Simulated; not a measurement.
# SiC (Moissanite): G0W0 against the exchange fraction of its start

Wanted: the sensitivity of G0W0 for SiC (Moissanite) to the exact-exchange fraction.

Main program and level: unnamed code; G0W0 on a series of starts, plane waves, PAW.

**The experiments to reproduce.**

- Gap 3.02 eV: band gap at cryogenic temperature; bulk crystal (literature value) (quoted in “Silicon carbide diodes for neutron detection”, 2020, arxiv:2009.14696).

- Gap 3 eV: optical absorption onset, approximate; UV-Vis-NIR transmission; bulk crystal (400 micron semi-insulating 6H-SiC wafer) (“Effects of energetic ion irradiation on WSe2/SiC heterostructures”, 2017, pmc:5482891).

- Gap 3.03 eV: indirect gap, experimental literature value; quoted from earlier experiment; bulk crystal (quoted in “Charge spill-out and work function of few-layer graphene on SiC(0001)”, 2018, arxiv:1806.04908).

### 1. Set-up

Symmetry: P6_3mc, No. 186, hexagonal system. The conventional cell has a = 3.081 Å, b = 3.081 Å, c = 15.125 Å, α = 90.00°, β = 90.00°, γ = 120.00°. Nearest to Si lie 4 C at 1.88 to 1.90 Å. Nearest to Si lie 4 C at 1.89 Å. Nearest to C lie 4 Si at 1.88 to 1.89 Å. C has 4 Si at 1.89 Å nearest. C has 4 Si at 1.89 to 1.90 Å nearest. Farther neighbours are not listed.

The cell and positions come from the Crystallography Open Database and are kept as given unless a step says otherwise.

### 2. Start PBE

G0W0 replaces the xc potential by the self-energy, built once from these orbitals. Only a window of levels is corrected, while the sums run over the empty bands that the input names. This step takes PAW set soft_1 files.

This step: G0W0 on PBE, plane waves, PAW; PAW set soft_1.

input.yaml

```yaml
crystal:
  lattice:
    - [3.081, 0.0, 0.0]
    - [-1.5405, 2.6682242691, 0.0]
    - [0.0, 0.0, 15.1248]
  atoms:
    - { symbol: Si, position: [0.0, 0.0, 0.0] }
    - { symbol: Si, position: [0.0, 0.0, 0.5] }
    - { symbol: Si, position: [0.3333333333, 0.6666666667, 0.1664] }
    - { symbol: Si, position: [0.6666666667, 0.3333333333, 0.6664] }
    - { symbol: Si, position: [0.6666666667, 0.3333333333, 0.3329] }
    - { symbol: Si, position: [0.3333333333, 0.6666666667, 0.8329] }
    - { symbol: C, position: [0.3333333333, 0.6666666667, 0.0412] }
    - { symbol: C, position: [0.6666666667, 0.3333333333, 0.5412] }
    - { symbol: C, position: [0.6666666667, 0.3333333333, 0.208] }
    - { symbol: C, position: [0.3333333333, 0.6666666667, 0.708] }
    - { symbol: C, position: [0.0, 0.0, 0.3746] }
    - { symbol: C, position: [0.0, 0.0, 0.8746] }
kpoints:
  mp_grid: { grid: [6, 6, 2] }
hamiltonian:
  xc: pbe
  pseudopotentials: { kind: paw, paw: { folder: soft_1 } }
scf:
  occupations: { method: fixed }
gw:
  n_empty_bands: 518
  ecut_chi: 150.0
  qp_bands: [v4, c4]
  qp_kpoints: band_edges
  screening: { model: contour_deformation }
```

Started as:

```sh
$ dft run input.yaml --threads 3 --pin off --max-ram 92160MiB --backend cuda --events-out ev --progress --plain --runs-dir out --devices 1 --max-vram 13GiB
```

Numbers of over 12 decimals in the logs are rounded to 6 here.

The log of the run:

```text
GPUs: using 1 of 1 available (devices: 1).
Engine: dft, x86_64-unknown-linux-gnu
Pseudopotentials: kind: paw
Pseudopotential: Si, paw, valence charge 4, recommended cutoff 420 eV (normal), soft_1/Si.paw
Pseudopotential: C, paw, valence charge 4, recommended cutoff 420 eV (normal), soft_1/C.paw
Functional definition: PBE
  parameter kappa = 0.804
  parameter beta = 0.066725
  exchange = pbe_x(kappa = kappa, mu = beta*pi^2/3)
  correlation = pbe_c(beta = beta)
device memory: the entry about to start is reckoned to put 2.1 GiB on a device that reports 51.1 GiB free (of which the cap on the GPU budget leaves the run 13.0 GiB)
GPU FFT provider: cuFFT
GPU libraries: cuBLAS 13.8.2, cuFFT 12.4.0, cuSOLVER 12.3.4
Crystal: 12 atoms, lattice volume = 124.338 Å³
Basis set: ecut = 420 eV, 2415 PW (Γ)
Bands: 36, of which v1, the nominal top of the filled ones, is band 24 counted from 1 (23 counted from 0)
Symmetry: 12 space group operations
Space group: P63mc (ITA 186), of the structure as read, at distance tolerance 5.0e-5 Å
k-points: 14 of 72
Non-local potential: Si, projectors of the file, l = 0: 2, l = 1: 2, l = 2: 1
Non-local potential: C, projectors of the file, l = 0: 2, l = 1: 2, l = 2: 1
PAW form: soft (Blöchl's): semilocal exchange-correlation on the pseudo side does not see the compensation charge
PAW one-centre angular grid: Si, 110 points (default); XC on 64 Gauss nodes
PAW one-centre angular grid: C, 110 points (default); XC on 64 Gauss nodes
Initial density: superposition of atomic densities (chi_scale 0.1, normalization cell, long waves kept (reshape's long-wave potential 0.00 eV rms))
Initial wavefunctions: pseudopotential atomic-orbital guess
GPU buffer pool allocated for 62208 grid points (all kernels)
GPU transforms: local potential and band sums: pruned to the plane-wave sphere, on 24×24×108
Functional: x = pbe(κ = 0.804, μ = 0.219515), c = pbe(β = 0.066725)
SCF iter   1: F=—  HF=-5331.920434 eV  |F-HF|=—  |Δ(HF+E_count)|=         —  Δρ=1.38e-1  dr2=2.90e1  ethr=3.10e-3  ⟨swp⟩=4.9  Hψ=2075  notcnv=0  defer=125
preconditioner: auto → none  [insulator: Δε(μ)=3.784 eV  Ē_g=12.804 eV  n_scr=10 (ndim 8)  ℏωp=23.1 eV  f_vac=0.000  ε∞_Penn≈4.2]
SCF iter   2: F=—  HF=-5323.406028 eV  |F-HF|=—  |Δ(HF+E_count)|=    8.51e0  Δρ=4.94e-2  dr2=1.88e0  ethr=3.10e-3  ⟨swp⟩=4.0  Hψ=1320  notcnv=0  defer=136
SCF iter   3: F=—  HF=-5322.948758 eV  |F-HF|=—  |Δ(HF+E_count)|=   4.57e-1  Δρ=1.97e-2  dr2=2.51e-1  ethr=3.10e-3  ⟨swp⟩=2.2  Hψ=859  notcnv=0  defer=135
SCF iter   4: F=—  HF=-5322.952368 eV  |F-HF|=—  |Δ(HF+E_count)|=   3.61e-3  Δρ=3.57e-3  dr2=7.04e-2  ethr=5.23e-4  ⟨swp⟩=2.9  Hψ=633  notcnv=0  defer=140
SCF iter   5: F=—  HF=-5322.937109 eV  |F-HF|=—  |Δ(HF+E_count)|=   1.53e-2  Δρ=8.23e-4  dr2=8.53e-4  ethr=1.47e-4  ⟨swp⟩=3.4  Hψ=682  notcnv=0  defer=140
SCF iter   6: F=—  HF=-5322.937142 eV  |F-HF|=—  |Δ(HF+E_count)|=   3.29e-5  Δρ=2.79e-4  dr2=4.50e-5  ethr=1.78e-6  ⟨swp⟩=2.1  Hψ=843  notcnv=0  defer=140
SCF iter   7: F=—  HF=-5322.937180 eV  |F-HF|=—  |Δ(HF+E_count)|=   3.78e-5  Δρ=5.71e-5  dr2=3.34e-6  ethr=9.38e-8  ⟨swp⟩=2.3  Hψ=809  notcnv=0  defer=136
SCF iter   8: F=—  HF=-5322.937181 eV  |F-HF|=—  |Δ(HF+E_count)|=   6.76e-7  Δρ=1.62e-5  dr2=2.84e-7  ethr=6.97e-9  ⟨swp⟩=2.0  Hψ=702  notcnv=0  defer=138
SCF iter   9: F=-5322.937181 eV  HF=-5322.937181 eV  |F-HF|=5.12e-8  |Δ(HF+E_count)|=   1.17e-9  Δρ=5.23e-6  dr2=7.23e-8  ethr=2.08e-10  ⟨swp⟩=14.2  Hψ=2931  notcnv=0
SCF 1 converged in 9 iterations: F = -5322.937181 eV  dr2 = 7.23e-8
[...]
device memory: the entry about to start is reckoned to put 3.0 GiB on a device that reports 52.6 GiB free (of which the cap on the GPU budget leaves the run 13.0 GiB)
NSCF: frozen V_eff on 14 k-points
[...]
device memory: the entry about to start is reckoned to put 7.2 GiB on a device that reports 53.2 GiB free (of which the cap on the GPU budget leaves the run 13.0 GiB)
NSCF: frozen V_eff on 14 k-points
G₀W₀ screening: q 1/14
[... further progress lines ...]
SCF converged after 9 iterations
Free energy (F): -5322.937181 eV
Harris-Foulkes:  -5322.937181 eV  (|F-HF|=5.12e-8)
Internal energy: -5322.937181 eV  (E = F + TS)
E sigma→0 (E₀):  -5322.937181 eV
Fermi energy:    9.514579 eV
--- Per-component energies (eV) ---
  E_band       = 171.490122
  E_kinetic    = 799.862302
  E_local      = -574.865357  (includes V_loc(G=0)·N_el)
  E_nonlocal   = 270.756724
  E_hartree    = 192.007940
  E_xc         = -633.887593
  E_vxc        = -652.017692  (∫ρ·V_xc dr)
  E_paw        = -3669.794620  (= ΣΔE_a)
  E_vpaw       = -56.259709  (= ΣTr[D̂ρ^β])
  E_aug_tail   = 0.000308  (compensation charges beyond the density's cutoff)
  E_ewald      = -1707.016885
  E_smearing   = -0.000000  (= −TS)
  E_closure    = -0.000000  (closes the sum)
  Σ components = -5322.937181   (vs F -5322.937181, Δ=0.00e0)
--- Band table (eV; the first three rows and the last of 14) ---
  k-point 0: bands = [... 20 lower, 9.2267, 9.4792, 9.5146, 9.5146, 14.6738, 14.8443, 15.2446, 15.7524, ... 8 higher]
  k-point 1: bands = [... 20 lower, 9.4197, 9.4197, 9.4197, 9.4197, 14.7406, 14.7406, 15.4772, 15.4772, ... 8 higher]
  k-point 2: bands = [... 20 lower, 8.7246, 8.8121, 9.1751, 9.2755, 14.2298, 14.6073, 14.7043, 15.3842, ... 8 higher]
  k-point 13: bands = [... 20 lower, 6.8871, 6.8871, 7.2503, 7.2503, 13.1875, 13.1875, 13.8260, 13.8260, ... 8 higher]
--- G₀W₀: contour deformation, 6 samples at zero and on the imaginary axis and 2 off it, 72 q-points, 518 empty bands' worth ---
  eigenvalues of the whole cell's RPA ε∞ on this k-mesh (on a slab, of 1 + 4πα/V) = 6.8663, 7.0335, 7.0335; static W/v taken at q = 0 is 0.142357
  bands read: the sum over 542 bands ends inside a degenerate multiplet in 2 slots, whose members it reads at an even weight; the widest, k=1: bands 541 to 544 (counted from 1) at 2/4 each
  gw.qp_kpoints: band_edges: 10 of 14 stored k-points solved, in 1 pass; an edge of the gap read off the rows below is read off those points alone
    valence top: of the k-points left out ik 8 came nearest to being solved in a further pass, in band 24 (counted from 1, as in the quasiparticle table): it holds the edge there only if its correction is more favourable than any solved in that band by at least 0.719 eV; those differ by 0.147 eV
    conduction bottom: of the k-points left out ik 10 came nearest to being solved in a further pass, in band 25 (counted from 1, as in the quasiparticle table): it holds the edge there only if its correction is more favourable than any solved in that band by at least 1.083 eV; those differ by 0.270 eV
    ik  band        ε_KS         Σx   Σc(E_QP)       V_xc       Z   E_QP_lin       E_QP  E_QP is
     0    21      9.2267   -18.3866     2.0662   -15.6923  0.7878     8.5958     8.5987  root
     0    22      9.4792   -18.2341     1.9086   -15.7289  0.7895     8.8801     8.8826  root
     0    23      9.5146   -18.3388     1.9796   -15.7555  0.7889     8.9083     8.9109  root
     0    24      9.5146   -18.3388     1.9796   -15.7555  0.7889     8.9083     8.9109  root
     0    25     14.6738    -9.1543    -4.8543   -14.5084  0.8018    15.1756    15.1736  root
     0    26     14.8443    -9.0567    -4.9009   -14.4611  0.8005    15.3499    15.3479  root
     0    27     15.2446    -9.0429    -4.9785   -14.5263  0.7984    15.7518    15.7496  root
     0    28     15.7524    -8.9045    -5.1288   -14.5520  0.7931    16.2737    16.2711  root
     1    21      9.4197   -18.3507     2.0061   -15.7330  0.7886     8.8054     8.8081  root
     1    22      9.4197   -18.3507     2.0061   -15.7330  0.7886     8.8054     8.8081  root
     1    23      9.4197   -18.3507     2.0061   -15.7330  0.7886     8.8054     8.8081  root
     1    24      9.4197   -18.3507     2.0061   -15.7330  0.7886     8.8054     8.8081  root
     1    25     14.7406    -9.1211    -4.8708   -14.4931  0.8013    15.2439    15.2419  root
     1    26     14.7406    -9.1211    -4.8708   -14.4931  0.8013    15.2439    15.2419  root
[...]
13    24      7.2503   -18.2076     2.4993   -14.9572  0.7790     6.4938     6.4992  root
    13    25     13.1875    -7.0578    -4.3480   -11.7156  0.8122    13.4979    13.4973  root
    13    26     13.1875    -7.0578    -4.3480   -11.7156  0.8122    13.4979    13.4973  root
    13    27     13.8260    -7.3650    -4.5431   -12.2804  0.8071    14.1993    14.1983  root
    13    28     13.8260    -7.3650    -4.5431   -12.2804  0.8071    14.1993    14.1983  root
```

Wall time 34 s (1 × NVIDIA H100 80GB HBM3 (shared by 6 runs) with 3 threads of AMD EPYC 7R13 (Zen 3), shared host); peak memory 2.1 GiB.

Reading the cycles: dr2 is the Hartree energy of the density residual (eV), the measure of convergence; HF is the Harris–Foulkes estimate of the energy, which meets the free energy F at convergence.

This step gave:

| Quantity | Value |
| --- | --- |
| bands summed | 542 |
| RPA ε∞ on this mesh (eigenvalues) | 6.866, 7.033, 7.033 |
| plane waves in the screening matrix | 493 |
| q-points in the mesh | 72 |
| G0W0 gap on the mesh | 2.849 eV |
| k of the valence top | 0, 0, 0 |
| k of the conduction bottom | 0, -0.5, 0 |
| starting gap on the mesh | 2.014 eV |
| Z at the valence top | 0.7889 |
| Z at the conduction bottom | 0.8146 |
| least direct G0W0 gap on the computed points | 4.043 eV |

The gap on the mesh goes from 2.01 eV to 2.85 eV, a correction of +0.84 eV. Between the two edge states, bare exchange in place of the xc potential would open the gap by 6.80 eV, and correlation takes back 5.97 eV.

### 3. Start PBE with 10 % screened exact exchange

The share of exact exchange in the start is moved, to follow start and result together. These starts are built on PBE, whatever the semilocal base run was.

This step: G0W0 on PBE, screened, (fraction 0.1, omega 0.2078 1/A), plane waves, PAW; PAW set soft_1.

input.yaml, as its differences from that of step 2:

```diff
@@ -21,3 +21,6 @@
 hamiltonian:
-  xc: pbe
+  xc:
+    exchange: pbe
+    correlation: pbe
+    exx: { coeff: 0.1, omega: 0.2078 }
   pseudopotentials: { kind: paw, paw: { folder: soft_1 } }
```

The log of the run:

```text
GPUs: using 1 of 1 available (devices: 1).
[...]
davidson cushion auto → on  (no smearing: the cushion is to keep the highest requested band from converging to the state above it; pin scf.eigensolver.cushion to override)
[...]
GPU FFT provider: cuFFT
GPU libraries: cuBLAS 13.8.2, cuFFT 12.4.0, cuSOLVER 12.3.4
Crystal: 12 atoms, lattice volume = 124.338 Å³
Basis set: ecut = 420 eV, 2415 PW (Γ)
Bands: 36, of which v1, the nominal top of the filled ones, is band 24 counted from 1 (23 counted from 0)
Symmetry: 12 space group operations
[...]
k-points: 14 of 72
[...]
GPU buffer pool allocated for 62208 grid points (all kernels)
[...]
SCF iter   1: F=—  HF=-5331.905785 eV  |F-HF|=—  |Δ(HF+E_count)|=         —  Δρ=1.38e-1  dr2=2.92e1  ethr=1.00e-1  ⟨swp⟩=4.7  Hψ=1989  notcnv=0
[...]
0    21      8.9804   -18.4097     2.0114   -15.9240  0.7974     8.5047     8.5062  root
     0    22      9.2453   -18.2592     1.8638   -15.9431  0.7990     8.7918     8.7931  root
     0    23      9.2788   -18.3619     1.9300   -15.9743  0.7985     8.8199     8.8212  root
     0    24      9.2788   -18.3619     1.9300   -15.9743  0.7985     8.8199     8.8212  root
     0    25     14.9068    -9.0729    -4.7654   -14.2115  0.8108    15.2810    15.2800  root
     0    26     15.0816    -8.9729    -4.8089   -14.1567  0.8095    15.4575    15.4565  root
     0    27     15.4891    -8.9559    -4.8801   -14.2074  0.8076    15.8617    15.8606  root
     0    28     16.0115    -8.8067    -5.0202   -14.2041  0.8027    16.3899    16.3887  root
[...]
13    25     13.3406    -6.9532    -4.2934   -11.4807  0.8207    13.5749    13.5745  root
    13    26     13.3406    -6.9532    -4.2934   -11.4807  0.8207    13.5749    13.5745  root
    13    27     14.0054    -7.2706    -4.4744   -12.0227  0.8159    14.2836    14.2830  root
    13    28     14.0054    -7.2706    -4.4744   -12.0227  0.8159    14.2836    14.2830  root
[key lines of the parts left out:]
Free energy (F): -5324.409306 eV
Fermi energy:    9.278759 eV
```

The job ended after 88 s (1 × NVIDIA H100 80GB HBM3 (shared by 6 runs) with 3 threads; peak memory 2.5 GiB).

This step gave:

- bands summed: 542
- RPA ε∞ on this mesh (eigenvalues): 6.328, 6.459, 6.459
- plane waves in the screening matrix: 493
- q-points in the mesh: 72
- G0W0 gap on the mesh: 3.006 eV
- k of the valence top: 0, 0, 0
- k of the conduction bottom: 0, -0.5, 0
- starting gap on the mesh: 2.362 eV
- Z at the valence top: 0.7985
- Z at the conduction bottom: 0.8231
- least direct G0W0 gap on the computed points: 4.215 eV

Against the run with 6×6×2 mesh, 518 empty bands, screening to 150 eV, PAW set soft_1 files on PBE, the gap moves by +0.16 eV, while the start moved by +0.35 eV.

### 4. Start PBE with 40 % screened exact exchange

This step: G0W0 on PBE, screened, (fraction 0.4, omega 0.2078 1/A), plane waves, PAW; PAW set soft_1.

input.yaml, as its differences from that of step 3:

```diff
@@ -24,3 +24,3 @@
     correlation: pbe
-    exx: { coeff: 0.1, omega: 0.2078 }
+    exx: { coeff: 0.4, omega: 0.2078 }
   pseudopotentials: { kind: paw, paw: { folder: soft_1 } }
```

The log of the run:

```text
GPUs: using 1 of 1 available (devices: 1).
[...]
GPU FFT provider: cuFFT
GPU libraries: cuBLAS 13.8.2, cuFFT 12.4.0, cuSOLVER 12.3.4
Crystal: 12 atoms, lattice volume = 124.338 Å³
Basis set: ecut = 420 eV, 2415 PW (Γ)
Bands: 36, of which v1, the nominal top of the filled ones, is band 24 counted from 1 (23 counted from 0)
Symmetry: 12 space group operations
[...]
k-points: 14 of 72
[...]
0    27     16.2304    -8.7109    -4.6050   -13.2657  0.8315    16.1803    16.1803  root
     0    28     16.7929    -8.5307    -4.7200   -13.1825  0.8278    16.7246    16.7246  root
[...]
13    25     13.8087    -6.6725    -4.1285   -10.7979  0.8428    13.8056    13.8056  root
    13    26     13.8087    -6.6725    -4.1285   -10.7979  0.8428    13.8056    13.8056  root
    13    27     14.5487    -7.0117    -4.2748   -11.2706  0.8386    14.5328    14.5328  root
    13    28     14.5487    -7.0117    -4.2748   -11.2706  0.8386    14.5328    14.5328  root
[key lines of the parts left out:]
Free energy (F): -5329.189083 eV
Fermi energy:    8.531189 eV
```

The job ended after 79 s (1 × NVIDIA H100 80GB HBM3 (shared by 6 runs) with 3 threads; peak memory 2.5 GiB).

Numbers from this step:

```
bands summed                                 : 542
RPA ε∞ on this mesh (eigenvalues)            : 5.135, 5.198, 5.198
plane waves in the screening matrix          : 493
G0W0 gap on the mesh                         : 3.454 eV
k of the valence top                         : 0, 0, 0
k of the conduction bottom                   : 0, -0.5, 0
starting gap on the mesh                     : 3.468 eV
least direct G0W0 gap on the computed points : 4.702 eV
```

Against the run with 6×6×2 mesh, 518 empty bands, screening to 150 eV, PAW set soft_1 files on PBE with 10 % screened exact exchange, the gap moves by +0.45 eV, while the start moved by +1.11 eV.

### 5. Start PBE with 50 % screened exact exchange

This step: G0W0 on PBE, screened, (fraction 0.5, omega 0.2078 1/A), plane waves, PAW; PAW set soft_1.

input.yaml, as its differences from that of step 4:

```diff
@@ -24,3 +24,3 @@
     correlation: pbe
-    exx: { coeff: 0.4, omega: 0.2078 }
+    exx: { coeff: 0.5, omega: 0.2078 }
   pseudopotentials: { kind: paw, paw: { folder: soft_1 } }
```

The log of the run:

```text
GPUs: using 1 of 1 available (devices: 1).
[...]
GPU FFT provider: cuFFT
GPU libraries: cuBLAS 13.8.2, cuFFT 12.4.0, cuSOLVER 12.3.4
Crystal: 12 atoms, lattice volume = 124.338 Å³
Basis set: ecut = 420 eV, 2415 PW (Γ)
Bands: 36, of which v1, the nominal top of the filled ones, is band 24 counted from 1 (23 counted from 0)
Symmetry: 12 space group operations
[...]
k-points: 14 of 72
[...]
0    27     16.4797    -8.6340    -4.5192   -12.9570  0.8386    16.2837    16.2834  root
     0    28     17.0542    -8.4441    -4.6275   -12.8496  0.8352    16.8324    16.8321  root
[...]
13    25     13.9671    -6.5882    -4.0737   -10.5770  0.8492    13.8822    13.8822  root
    13    26     13.9671    -6.5882    -4.0737   -10.5770  0.8492    13.8822    13.8822  root
    13    27     14.7312    -6.9323    -4.2106   -11.0263  0.8453    14.6147    14.6147  root
    13    28     14.7312    -6.9323    -4.2106   -11.0263  0.8453    14.6147    14.6147  root
[key lines of the parts left out:]
Free energy (F): -5330.894850 eV
Fermi energy:    8.269415 eV
```

Wall time 2.7 min (1 × NVIDIA H100 80GB HBM3 (shared by 6 runs) with 3 threads); peak memory 2.6 GiB.

This step gave:

```yaml
bands_summed: 542
rpa_eps_infinity_on_this_mesh_eigenvalues: 4.836, 4.885, 4.885
plane_waves_in_the_screening_matrix: 493
g0w0_gap_on_the_mesh: 3.597 eV
k_of_the_valence_top: 0, 0, 0
k_of_the_conduction_bottom: 0, -0.5, 0
starting_gap_on_the_mesh: 3.855 eV
least_direct_g0w0_gap_on_the_computed_points: 4.855 eV
```

Against the run with 6×6×2 mesh, 518 empty bands, screening to 150 eV, PAW set soft_1 files on PBE with 40 % screened exact exchange, the gap moves by +0.14 eV, while the start moved by +0.39 eV.

(Continued in part 2 of 2.)

[Paths, hosts, dates, memory and timing lines, banners, echoed tables and standing remarks are left out of the program output.]

[Logs are printed without paths, hosts, clocks, repeated set-up lines and the standing remarks that a program may print on its own settings, such as how far it seeks lower states.]

[Runs of the session that timed out or met a known fault of the program may be left out.]

[Cells called generated may have been cut or substituted from an entry of the Crystallography Open Database or the Materials Project.]

[Hosts, paths, dates, database ids (printed as entryN), source tags and the programs' standing remarks are cut or masked in the printed files.]
